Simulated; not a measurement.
# LiF (Fm-3m): In_Li, q = +2, part 2 of 2

How does the lattice of LiF (Fm-3m) respond to In_Li at charge +2, and which states lie at the filling edge? The model is a cell of 54 host atoms with 1 Li taken out and 1 In put in.

Plane-wave PAW DFT, PBEsol; relaxation and single points of a defect supercell at fixed charge in a uniform background.

So far: The structure; Relaxing the atoms, PBEsol.

## Step 3: Single point

Level of this step: plane-wave PAW DFT, PBEsol; single point of a charged defect supercell on the structure relaxed with PBEsol; PAW set soft_1.

Defect states can disperse in a cell of this size, so the energy is taken again at a 2×2×2 shifted mesh, on the relaxed structure. This run also reports how far each state near the gap is spread.

The sampling is now a 2×2×2 shifted mesh.

The input, qp2.point/input.yaml:

```yaml
crystal:
  checkpoint: "../qp2.relax.run"
  host: checkpoint
total_charge: 2
basis:
  ecutwfc: 420
  xc_grid: 2
hamiltonian:
  xc: pbesol
  pseudopotentials: { kind: paw, paw: { folder: soft_1 }, xc_functional: pbe }
kpoints:
  mp_grid: { grid: [2, 2, 2], shift: [0.5, 0.5, 0.5] }
scf:
  occupations: { method: fermi_dirac, width: 0.01 }
  max_iter: 100
output:
  forces: true
  eigenvalues: true
  charged_corrections:
    epsilon: 2.09
    static_epsilon: 9.46
    defect_position: [0.666667, 0.666667, 0.333333]
  eigenstates: { localisation: true }
  populations: true
  band_densities: [{ bands: [v1, v1] }, { bands: [c1, c1] }]
  write_density: true
  write_potential: true
  volumetric_format: npy
  elf: true
checkpoint:
  read: "../qp2.relax.run"
  write: "../qp2.point.run"
  compress: false
  write_wavefunctions: false
  write_every: 100000
```

On the command line:

```
> dft run input.yaml --threads 4 --pin off --max-ram 7536MiB --backend cpu --events-out ev --progress --plain --runs-dir out
```

Numbers of over 12 decimals in the logs are rounded to 6 here.

Output:

```text
[...]
crystal.checkpoint: the structure is that of <dir>, a `relax` run, at its step 5: its result, under pbesol at a charge of 2 e; 54 atoms read, 0 with a starting moment; crystal.structure_sha256 for this input is
[...]
Crystal: 54 atoms, lattice volume = 434.138 Å³
Basis set: ecut = 420 eV, 8441 PW (Γ), exchange–correlation on 120×120×120 points (8 copies of the dense FFT grid, shifted against one another)
Bands: 193, of which v1, the nominal top of the filled ones, is band 139 counted from 1 (138 counted from 0)
Symmetry: 1 space group operations
[...]
k-points: 4 of 8 (time reversal used)
[...]
SCF iter   6: F=-32506.794069 eV  HF=-32506.794069 eV  |F-HF|=4.69e-9  |Δ(HF+E_count)|=   2.02e-8  Δρ=1.08e-6  dr2=8.36e-9  ethr=2.67e-11  ⟨swp⟩=14.8  Hψ=5243  notcnv=0
SCF 1 converged in 6 iterations: F = -32506.794069 eV  dr2 = 8.36e-9
[...]
SCF converged after 6 iterations
Free energy (F): -32506.794069 eV
[...]
Internal energy: -32506.794069 eV  (E = F + TS)
E sigma→0 (E₀):  -32506.794069 eV
Fermi energy:    4.650795 eV
[...]
--- Forces (eV/Å), atoms counted from 1 ---
  atom   1  Li     0.00320873     0.00259097    -0.01004466
  atom   2  F     -0.01370482    -0.01194794     0.00127632
  [... 18 atoms left out ...]
  atom  21  Li     0.00134104    -0.00109015     0.00185700
  [... 6 atoms left out ...]
  atom  28  F      0.01495194     0.01562291    -0.00871217
  [... 3 atoms left out ...]
  atom  32  F      0.01442498    -0.00813779     0.01695572
  atom  33  Li     0.00246193     0.00071758     0.00222539
  atom  34  F      0.00709670    -0.01574836    -0.01465421
  atom  35  Li    -0.00023475    -0.00063341    -0.00131567
  [... 8 atoms left out ...]
  atom  44  F     -0.00863329     0.01682972     0.01626374
  [... 1 atom left out ...]
  atom  46  F     -0.01515018     0.00888503    -0.01559646
  [... 3 atoms left out ...]
  atom  50  F     -0.01542987    -0.01416226     0.00768687
  atom  51  In     0.00130442    -0.00211499     0.00052276
  [... 3 atoms left out ...]
  max |Σ_I F_I| component: 7.21e-7 eV/Å
--- Charged-cell corrections in eV (Makov–Payne, q = +2.000 e, ε = 2.090 of the electrons, 9.460 with the ions) ---
[...]
E_corr1          = +5.256127  (monopole, q²α_M/2εL)
  F Makov-Payne    = n/a  (the rows are of the electrons' constant alone; dft place-levels tells what screens the charge)
[...]
--- Band table (eV) ---
[...]
[... further k-points left out ...]
--- Löwdin populations: 54 sites ---
  site symbol       q [e]
     0     Li      2.2106
     1      F      7.7145
  [... 18 atoms left out ...]
    20     Li      2.2018
  [... 6 atoms left out ...]
    27      F      7.5641
  [... 3 atoms left out ...]
    31      F      7.5641
    32     Li      2.2019
    33      F      7.5641
    34     Li      2.2018
  [... 8 atoms left out ...]
    43      F      7.5642
  [... 1 atom left out ...]
    45      F      7.5642
  [... 3 atoms left out ...]
    49      F      7.5642
    50     In     11.7563
  [... 3 atoms left out ...]
  spilling = 0.005463 (of n_electrons = 278.000000)
--- Band densities, each state counted as filled ---
  window                                       electrons  max residual (eV)  cut levels
  bands: [v1, v1]                               2.000000             2.7e-9           1
  bands: [c1, c1]                               2.000000             1.4e-5           0
```

The job ended after 28 s (4 threads of Arm Neoverse V1, shared host; peak memory 1.8 GiB).

Under PBEsol at a 2×2×2 shifted mesh the largest force component on this structure is 0.02 eV/Å.

From eigenstates.tsv, first k-point; energies on the run's zero. The participation number counts the atoms that a state is spread over, of 54; bands count from 0.

```
spin  band  energy (eV)  occupation  participation  largest share on  share
both   133        1.532        2.00           14.8               F20   0.13
both   134        1.553        2.00           18.5               F54   0.07
both   135        1.609        2.00           16.1               F12   0.11
both   136        1.609        2.00           16.1               F24   0.09
both   137        1.670        2.00           19.2               F26   0.08
both   138        1.670        2.00           19.2               F52   0.08
both   139        7.621        0.00            6.9              In51   0.32
both   140       11.125        0.00           25.2              In51   0.12
both   141       11.385        0.00           16.4              In51   0.16
both   142       11.385        0.00           16.4              In51   0.16
both   143       11.788        0.00           50.2              In51   0.04
```

Under PBEsol at the first k-point of a 2×2×2 shifted mesh, the highest filled state is spread over 19 of 54 atoms, and the lowest empty one, 5.95 eV above it, is spread over 7 of 54 atoms.

Valence electrons by atom (Löwdin), nearest atoms first, with the excess over far atoms of the same element, which can also hold differences between inequivalent host sites (the log counts sites from 0):

```
atom  distance from the centre (Å)  electrons  excess
In51                          0.00     11.756       -
 F34                          2.05      7.564  -0.151
 F32                          2.05      7.564  -0.151
 F28                          2.05      7.564  -0.151
 F50                          2.06      7.564  -0.151
 F46                          2.06      7.564  -0.151
 F44                          2.06      7.564  -0.151
Li21                          2.99      2.202  -0.011
```

Smooth density of the highest filled band in the ac plane at fractional y = 0.667, through the centre, with atoms of Li and In within 0.45 Å of it.

Values in units of 1e-3 Å⁻³, 13 rows by 16 columns, each cell a mean:
```
0.0 0.1 0.4 1.0 0.6 0.2 0.3 0.5 0.8 0.5 0.1 0.1 0.2 0.7 1.0 0.4
0.2 0.3 0.3 1.1 1.2 0.3 0.5 0.4 0.9 1.1 0.3 0.3 0.3 0.5 1.4 0.8
0.4 1.4 0.8 0.2 0.3 0.2 1.1 1.2 0.3 0.4 0.2 0.5 1.2 0.7 0.5 0.4
0.2 0.8 0.9 0.2 0.0 0.1 0.5 1.0 0.5 0.2 0.1 0.2 0.6 0.7 0.4 0.2
0.2 0.2 0.4 0.5 0.3 0.1 0.1 0.1 0.1 0.0 0.0 0.2 0.3 0.5 0.5 0.1
0.3 0.4 0.6 1.5 1.1 0.3 0.0 0.0 0.0 0.1 0.0 0.1 0.3 1.1 1.7 0.7
0.3 1.1 0.6 0.4 0.7 0.3 0.0 0.0 0.0 0.0 0.0 0.0 0.1 0.2 0.9 0.7
0.2 0.8 0.9 0.3 0.2 0.1 0.0 0.1 0.0 0.1 0.2 0.1 0.0 0.1 0.1 0.3
0.1 0.1 0.2 0.2 0.1 0.1 0.1 0.0 0.0 0.1 0.4 0.3 0.0 0.0 0.0 0.1
0.1 0.2 0.5 1.0 0.6 0.2 0.2 0.1 0.1 0.0 0.1 0.2 0.0 0.0 0.0 0.0
0.4 0.6 0.3 0.8 0.9 0.3 0.9 0.7 0.1 0.1 0.0 0.0 0.0 0.0 0.0 0.1
0.5 1.4 1.2 0.4 0.4 0.2 1.0 1.7 0.8 0.2 0.0 0.0 0.1 0.0 0.0 0.1
0.2 0.4 0.5 0.3 0.2 0.1 0.2 0.5 0.5 0.3 0.2 0.0 0.1 0.1 0.1 0.1
```
Columns run along a (8.5 Å), rows up along c (8.5 Å). Atoms in or near the plane, at fractional coordinates: Li at (0.02, 0.98), Li at (0.02, 0.33), Li at (0.00, 0.67), Li at (0.33, 0.00), Li at (0.32, 0.33), Li at (0.32, 0.69), Li at (0.67, 0.98), In at (0.67, 0.33), Li at (0.67, 0.69).

Smooth density of the lowest empty band in the ac plane at fractional y = 0.667, through the centre, with atoms of Li and In within 0.45 Å of it.

Ten even steps from '0' (-0.10 Å⁻³) to '9' (0.12 Å⁻³), each cell a mean:
```
444444444444444444444444
444444444444444444444444
444444444444444444444444
444444444444444444444444
444444444444444444444444
444444444444444444444444
444444444444444444444444
444444444444444444444444
444444444444444444444444
444444444444444444444444
444444444455555554444444
444444444455666655444444
444444444455789976544444
444444444455799998654444
444444444455797359865444
444444444455797105985544
444444444445689513996544
444444444444568977996544
444444444444456899986544
444444444444445677776544
444444444444444555555544
444444444444444455555544
444444444444444444444444
444444444444444444444444
```
Columns run along a (8.5 Å), rows up along c (8.5 Å). Atoms in or near the plane, at fractional coordinates: Li at (0.02, 0.98), Li at (0.02, 0.33), Li at (0.00, 0.67), Li at (0.33, 0.00), Li at (0.32, 0.33), Li at (0.32, 0.69), Li at (0.67, 0.98), In at (0.67, 0.33), Li at (0.67, 0.69).

ELF in the ac plane at fractional y = 0.667, through the centre, with atoms of Li and In within 0.45 Å of it. It is the smooth field of the valence electrons, not physical close to the nuclei.

Values, 13 rows by 16 columns, each cell a mean:
```
0.71 0.32 0.05 0.11 0.09 0.49 0.32 0.04 0.11 0.07 0.51 0.61 0.04 0.11 0.11 0.15
0.04 0.05 0.06 0.19 0.14 0.03 0.05 0.05 0.14 0.18 0.05 0.05 0.04 0.11 0.21 0.09
0.05 0.17 0.14 0.05 0.05 0.03 0.13 0.19 0.07 0.05 0.03 0.07 0.19 0.10 0.05 0.04
0.33 0.07 0.11 0.04 0.51 0.55 0.07 0.12 0.08 0.12 0.70 0.31 0.08 0.10 0.04 0.45
0.81 0.16 0.05 0.06 0.21 0.67 0.19 0.03 0.05 0.04 0.44 0.57 0.04 0.06 0.05 0.37
0.07 0.04 0.07 0.21 0.13 0.03 0.03 0.05 0.13 0.12 0.04 0.03 0.03 0.14 0.21 0.07
0.05 0.15 0.10 0.09 0.11 0.04 0.09 0.11 0.09 0.13 0.10 0.08 0.12 0.07 0.11 0.07
0.18 0.10 0.15 0.04 0.19 0.13 0.06 0.12 0.13 0.16 0.11 0.14 0.12 0.10 0.03 0.15
0.90 0.27 0.04 0.03 0.51 0.86 0.15 0.04 0.10 0.14 0.01 0.04 0.16 0.07 0.03 0.36
0.22 0.13 0.06 0.16 0.09 0.25 0.09 0.04 0.12 0.13 0.14 0.11 0.18 0.11 0.12 0.05
0.05 0.11 0.07 0.14 0.13 0.04 0.09 0.09 0.08 0.12 0.08 0.12 0.13 0.08 0.12 0.07
0.04 0.17 0.18 0.04 0.05 0.05 0.11 0.21 0.09 0.03 0.03 0.06 0.14 0.10 0.04 0.03
0.56 0.09 0.07 0.03 0.37 0.77 0.18 0.06 0.05 0.12 0.64 0.25 0.04 0.05 0.02 0.37
```
Columns run along a (8.5 Å), rows up along c (8.5 Å). Atoms in or near the plane, at fractional coordinates: Li at (0.02, 0.98), Li at (0.02, 0.33), Li at (0.00, 0.67), Li at (0.33, 0.00), Li at (0.32, 0.33), Li at (0.32, 0.69), Li at (0.67, 0.98), In at (0.67, 0.33), Li at (0.67, 0.69).

From the caveats of place-levels on the PBEsol run of this state at a 2×2×2 shifted mesh, each cut to its opening words:

- charge +2: it parts from the run at its places by a charge that spreads by about 1.2 Å along one vector (1.2 Å or more is wide), by its potential at epsilon 2.09, taken [...]
- charge +2: its alignment with the host at atomic sites is doubtful: the cell is too small to show whether the defect's potential has decayed: take a larger one

## Step 4: Results

```json
{
 "charge": "+2",
 "total moment": "none, the run has no spin polarisation",
 "energy gained in the first finished relaxation of this state as set up": "1.71 eV, from the randomly displaced start",
 "largest displacement from the ideal sites": "0.16 Å",
 "neighbours of In51": "F 2.06, F 2.06, F 2.06, F 2.06, F 2.06, F 2.06 Å",
 "move of In51 off its site": "0.00 Å",
 "highest filled state at the first k-point": "spread over 19 of 54 atoms",
 "lowest empty state at the first k-point": "5.95 eV above it, spread over 7 of 54 atoms"
}
```

**Reading.** At charge +2 the cell relaxes by 1.71 eV from its start (a figure that depends in part on that start) in its first finished relaxation; after the last one (PBEsol) atoms stand up to 0.16 Å from the ideal sites; at the first k-point the highest filled state is spread over 19 of 54 atoms and the lowest empty one lies 5.95 eV above it. place-levels (PBEsol) holds charge +2 at 0 μB, and puts (+2/+1) at 4.52 eV above the valence top, with a gap of 9.06 eV. The energy fell by 1.710 eV from the randomly displaced start; against the sites as typed, Li33 ends farthest off, by 0.16 Å, once the mean shift is taken out. Against a neutral run at the same places, place-levels reads the difference in charge as wide (1.22 Å where it is widest against the cell, wide from 1.20 Å); the carrier so read can be that of either run. Keep in mind: the images are only 8.5 Å apart; PBEsol makes the gap too small and tends to spread out bound carriers; spin–orbit coupling, which can matter with heavy atoms, is left out.

[Logs are printed without paths, hosts, clocks, repeated set-up lines and the standing remarks that a program may print on its own settings, such as how far it seeks lower states.]

[Hosts, paths, dates, database ids (printed as entryN), source tags and the programs' standing remarks are cut or masked in the printed files.]

[A defect's name tells the site on which it was built; relaxed atoms can leave that site.]

[For some hosts the program warned that the k-mesh of the response run may be too coarse for force constants and the static dielectric constant; such warnings are not shown here.]
